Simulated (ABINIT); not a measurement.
# Quasiparticle gap of WO3 (Pm-3m) in ABINIT

Aim: the G0W0 gap of WO3 (Pm-3m) on PBEsol with spin-orbit coupling, step by step.

Main program and level: ABINIT 10.8.3; PBEsol and many-body steps on it, plane waves.

Most raw output is cut from this account.

### 1. Set-up

Symmetry: Pm-3m, No. 221, cubic system. The conventional cell has a = 3.806 Å, b = 3.806 Å, c = 3.806 Å, α = 90.00°, β = 90.00°, γ = 90.00°. W has 6 O at 1.90 Å nearest. O has 2 W at 1.90 Å nearest. Farther neighbours and most contacts between anions are not listed.

The cell and positions are those that the Materials Project relaxed with its own functionals (PBE, PBE+U or r2SCAN), kept fixed.

### 2. Ground state

This step: ABINIT 10.8.3; DFT, PBEsol with spin-orbit coupling, plane waves, norm-conserving pseudopotentials.

The ground-state density comes first.

run.abi

```
acell 3*1.0 Angstrom
rprim 
  3.806204750000 0.000000000000 0.000000000000
  0.000000000000 3.806204750000 0.000000000000
  0.000000000000 0.000000000000 3.806204750000
ntypat 2
znucl 74 8
natom 4
typat 1 2 2 2
xred 
  0.000000000000 0.000000000000 0.000000000000
  0.000000000000 0.000000000000 0.500000000000
  0.000000000000 0.500000000000 0.000000000000
  0.500000000000 0.000000000000 0.000000000000
pp_dirpath "pseudos"
pseudos "W.upf, O.upf"
ecut 36
nspinor 2
ngkpt 4 4 4
nshiftk 1
shiftk 0 0 0
kptopt 1
chksymbreak 0
nband 44
occopt 1
tolvrs 1e-10
nstep 60
prtwf 0
optforces 0
optstress 0
indata_prefix "in"
outdata_prefix "out"
tmpdata_prefix "tmp"
```

Command:

```bash
OMP_NUM_THREADS=1 mpirun -n 8 abinit run.abi > log
```

It took 56 s on 8 MPI ranks of Arm Neoverse V1, shared host; peak memory 0.63 GiB.

Numbers from this step:

```
total energy               : -3415.1158 eV
gap                        : 0.3532 eV
k of the valence top       : 0.5, 0.5, 0.5
k of the conduction bottom : 0, 0, 0
least direct gap           : 1.349 eV
```

The gap is indirect, with the least direct gap 1.00 eV higher.

### 3. Bands along the symmetry lines

Levels along a band path, at the cheap level, show where the edges lie and whether the meshes to come will hold them.

run.abi

```
acell 3*1.0 Angstrom
rprim 
  3.806204750000 0.000000000000 0.000000000000
  0.000000000000 3.806204750000 0.000000000000
  0.000000000000 0.000000000000 3.806204750000
ntypat 2
znucl 74 8
natom 4
typat 1 2 2 2
xred 
  0.000000000000 0.000000000000 0.000000000000
  0.000000000000 0.000000000000 0.500000000000
  0.000000000000 0.500000000000 0.000000000000
  0.500000000000 0.000000000000 0.000000000000
pp_dirpath "pseudos"
pseudos "W.upf, O.upf"
ecut 36
nspinor 2
iscf -2
irdden 1
kptopt 0
nkpt 26
kpt 
  0.00000000 0.00000000 0.00000000
  0.00000000 0.12500000 0.00000000
  0.00000000 0.25000000 0.00000000
  0.00000000 0.37500000 0.00000000
  0.00000000 0.50000000 0.00000000
  0.12500000 0.50000000 0.00000000
  0.25000000 0.50000000 0.00000000
  0.37500000 0.50000000 0.00000000
  0.50000000 0.50000000 0.00000000
  0.37500000 0.37500000 0.00000000
  0.25000000 0.25000000 0.00000000
  0.12500000 0.12500000 0.00000000
  0.00000000 0.00000000 0.00000000
  0.12500000 0.12500000 0.12500000
  0.25000000 0.25000000 0.25000000
  0.37500000 0.37500000 0.37500000
  0.50000000 0.50000000 0.50000000
  0.37500000 0.50000000 0.37500000
  0.25000000 0.50000000 0.25000000
  0.12500000 0.50000000 0.12500000
  0.00000000 0.50000000 0.00000000
  0.50000000 0.50000000 0.50000000
  0.50000000 0.50000000 0.37500000
  0.50000000 0.50000000 0.25000000
  0.50000000 0.50000000 0.12500000
  0.50000000 0.50000000 0.00000000
istwfk *1
nband 48
nbdbuf 6
tolwfr 1e-08
nstep 40
prtwf 0
prtvol 0
indata_prefix "in"
outdata_prefix "out"
tmpdata_prefix "tmp"
```

It took 64 s on 8 MPI ranks; peak memory 0.66 GiB; 8.6 min of CPU time.

This step gave:

- gap: 0.3532 eV
- k of the valence top: 0.5, 0.5, 0.5
- k of the conduction bottom: 0, 0, 0
- least direct gap: 1.349 eV

The gap is 0.353 eV, as in the run before at this level.

Electronic bands along the path, in eV, zero at the top of the highest filled band:

```tsv
point	band 29	band 30	band 31	band 32	band 33	band 34	band 35	band 36
Γ	-1.00	-1.00	-1.00	-1.00	0.35	0.35	0.35	0.35
halfway	-1.13	-1.13	-1.04	-1.04	0.54	0.54	2.42	2.42
X	-1.12	-1.12	-1.04	-1.04	0.58	0.58	3.92	3.92
halfway	-1.67	-1.67	-0.59	-0.59	2.57	2.57	4.04	4.04
M	-1.89	-1.89	-0.02	-0.02	3.92	3.92	4.20	4.20
halfway	-1.69	-1.69	-0.76	-0.76	2.40	2.40	2.69	2.69
Γ	-1.00	-1.00	-1.00	-1.00	0.35	0.35	0.35	0.35
halfway	-0.90	-0.90	-0.63	-0.63	3.15	3.15	3.41	3.41
R	0.00	0.00	0.00	0.00	5.30	5.30	5.30	5.30
halfway	-0.79	-0.79	-0.47	-0.47	3.42	3.42	4.44	4.44
X	-1.12	-1.12	-1.04	-1.04	0.58	0.58	3.92	3.92
jump to R	0.00	0.00	0.00	0.00	5.30	5.30	5.30	5.30
halfway	-0.61	-0.61	-0.01	-0.01	4.45	4.45	4.72	4.72
M	-1.89	-1.89	-0.02	-0.02	3.92	3.92	4.20	4.20
```

### 4. Empty states on the mesh, 4×4×4 mesh, 94 bands

The sums over transitions need many empty states on a uniform mesh; this step solves for them.

run.abi

```
acell 3*1.0 Angstrom
rprim 
  3.806204750000 0.000000000000 0.000000000000
  0.000000000000 3.806204750000 0.000000000000
  0.000000000000 0.000000000000 3.806204750000
ntypat 2
znucl 74 8
natom 4
typat 1 2 2 2
xred 
  0.000000000000 0.000000000000 0.000000000000
  0.000000000000 0.000000000000 0.500000000000
  0.000000000000 0.500000000000 0.000000000000
  0.500000000000 0.000000000000 0.000000000000
pp_dirpath "pseudos"
pseudos "W.upf, O.upf"
ecut 36
nspinor 2
ngkpt 4 4 4
nshiftk 1
shiftk 0 0 0
kptopt 1
chksymbreak 0
iscf -2
irdden 1
istwfk *1
nband 94
nbdbuf 8
tolwfr 1e-09
nstep 60
prtvol 0
indata_prefix "in"
outdata_prefix "out"
tmpdata_prefix "tmp"
```

It took 93 s on 8 MPI ranks; peak memory 0.64 GiB; 12 min of CPU time.

Numbers from this step:

| Item | Value |
| --- | --- |
| gap | 0.3532 eV |
| k of the valence top | 0.5, 0.5, 0.5 |
| k of the conduction bottom | 0, 0, 0 |
| least direct gap | 1.349 eV |
| k points computed | 10 |
| lowest point of the top converged band, above the valence top | 31.53 eV |

On this mesh the gap is 0.353 eV.

### 5. Screening, 4×4×4 mesh, 86 bands, screening to 98 eV

The RPA dielectric matrix is built and inverted for each q.

This step: RPA screening on PBEsol with spin-orbit coupling, plane waves, norm-conserving pseudopotentials.

run.abi, as its differences from that of step 4:

```diff
@@ -23,10 +23,11 @@
 chksymbreak 0
-iscf -2
-irdden 1
 istwfk *1
-nband 94
-nbdbuf 8
-tolwfr 1e-09
-nstep 60
-prtvol 0
+occopt 1
+irdwfk 1
+optdriver 3
+nband 86
+ecuteps 3.6
+inclvkb 0
+awtr 1
+symchi 1
 indata_prefix "in"
```

Elapsed: 36 s, on 8 MPI ranks; peak memory 2.4 GiB; 4.8 min of CPU time.

This step gave:

```
ε∞ with local fields, on this mesh, along the program's q direction : 17.53
the same without local fields                                       : 18.22
plasma frequency                                                    : 28.29 eV
plane waves in the screening matrix                                 : 123
```

Local fields lower ε∞ by 4 %. On a Γ-centred mesh this coarse the value itself is usually too large, while a short band sum pulls it down.

### 6. Self-energy, 4×4×4 mesh, 86 bands, screening to 98 eV

The self-energy is evaluated for the states that the input lists, and the levels follow from it, in one-shot runs by the linearised quasiparticle equation.

This step: G0W0 on PBEsol with spin-orbit coupling, plane waves, norm-conserving pseudopotentials.

run.abi, as its differences from that of step 5:

```diff
@@ -26,8 +26,17 @@
 irdwfk 1
-optdriver 3
+optdriver 4
 nband 86
+gwcalctyp 0
+ecutsigx 36
+symsigma 0
+nkptgw 2
+kptgw 
+  0.5000000000 0.5000000000 0.5000000000
+  0.0000000000 0.0000000000 0.0000000000
+bdgw 
+  29 36
+  29 36
 ecuteps 3.6
-inclvkb 0
-awtr 1
-symchi 1
+irdscr 1
+ppmodel 1
 indata_prefix "in"
```

It took 34 s on 8 MPI ranks; peak memory 2 GiB; 4.5 min of CPU time.

Numbers from this step:

```yaml
g0w0_gap_on_the_points_computed: 1.383 eV
starting_gap_on_the_mesh: 0.3532 eV
k_of_the_valence_top: 0.5, 0.5, 0.5
k_of_the_conduction_bottom: 0, 0, 0
z_at_the_valence_top: 0.746
z_at_the_conduction_bottom: 0.808
least_direct_g0w0_gap_on_the_computed_points: 2.442 eV
```

The gap on the mesh goes from 0.35 eV to 1.38 eV, a correction of +1.03 eV.

Limits: finite bands, cutoff and mesh; screening head approximate; coarse k mesh. v1 is the top filled band, c1 the lowest empty one. The levels before and after the correction (eV, zero at the valence-band top of each column):

```tsv
	conduction bottom	valence top
Kohn-Sham	0.35	0.00
G0W0	1.38	0.00
```

```tsv
	level	energy (eV)
Kohn-Sham	(0.5 0.5 0.5) v3-v1	0.000
Kohn-Sham	(0.5 0.5 0.5) c1-c3	5.301
Kohn-Sham	Γ v3-v1	-0.996
Kohn-Sham	Γ c1-c2	0.353
Kohn-Sham	Γ c3	0.353
G0W0	(0.5 0.5 0.5) v3-v1	-0.001
G0W0	(0.5 0.5 0.5) c1-c3	6.662
G0W0	Γ v3-v1	-1.062
G0W0	Γ c1-c2	1.383
G0W0	Γ c3	1.389
```

### 7. Where the time went

Times are wall times on 8 MPI ranks of Arm Neoverse V1, shared host, good to a factor of about two.

```tsv
step	time	share	memory (GiB)
ground state	56 s	20 %	0.63
bands along the symmetry lines	64 s	23 %	0.66
empty states on the mesh	93 s	33 %	0.64
screening	36 s	13 %	2.4
self-energy	34 s	12 %	2.0
```

### 8. Outcome

| Item | Value |
| --- | --- |
| PBEsol gap | 0.35 eV, indirect |
| G0W0 gap on the mesh | 1.38 eV |
| GW settings | 4×4×4 mesh, 86 bands, screening to 98 eV, Godby-Needs plasmon pole |
| known limits | not at the basis limit; screening head approximate; coarse k mesh |

What this shows: G0W0 moves the gap on the mesh from 0.35 eV to 1.38 eV (+1.03 eV), with Z of 0.75 and 0.81 at the edges. Local fields lower the RPA ε∞ on this mesh from 18.22 to 17.53; a Γ-centred mesh this coarse tends to raise both, most where the direct gap is narrow, while a short band sum lowers them. Only 2 of the mesh's irreducible points were corrected, so a valley elsewhere could overtake. Bands and cutoff are finite, so the gap is not at the basis limit. The miss can reach some tenths of an eV and take either sign; the mesh is an error of its own. In the G0W0 run levels were corrected at 2 k points alone, so a gap called «on the mesh» is the least over those, and an edge elsewhere would be missed. The 4×4×4 mesh is coarse for this cell, which bears on the long-range parts of exchange and screening. The long-wavelength limit of the screening leaves out the non-local commutator, which shifts ε∞.

[Paths, hosts, dates, memory and timing lines, banners, echoed tables and standing remarks are left out of the program output.]

[Logs are printed without paths, hosts, clocks, repeated set-up lines and the standing remarks that a program may print on its own settings, such as how far it seeks lower states.]

[Runs of the session that timed out or met a known fault of the program may be left out.]

[Hosts, paths, dates, database ids (printed as entryN), source tags and the programs' standing remarks are cut or masked in the printed files.]

[G0W0 gaps are taken among the corrected bands and points alone; a level outside them can change the order at an edge.]

[Where the unnamed code stands beside ABINIT at settings called matched, ABINIT's density can come from a denser mesh and the files from another edition; pairs whose starting gaps differed by over 0.03 eV were left out, so agreement reads better than it is.]
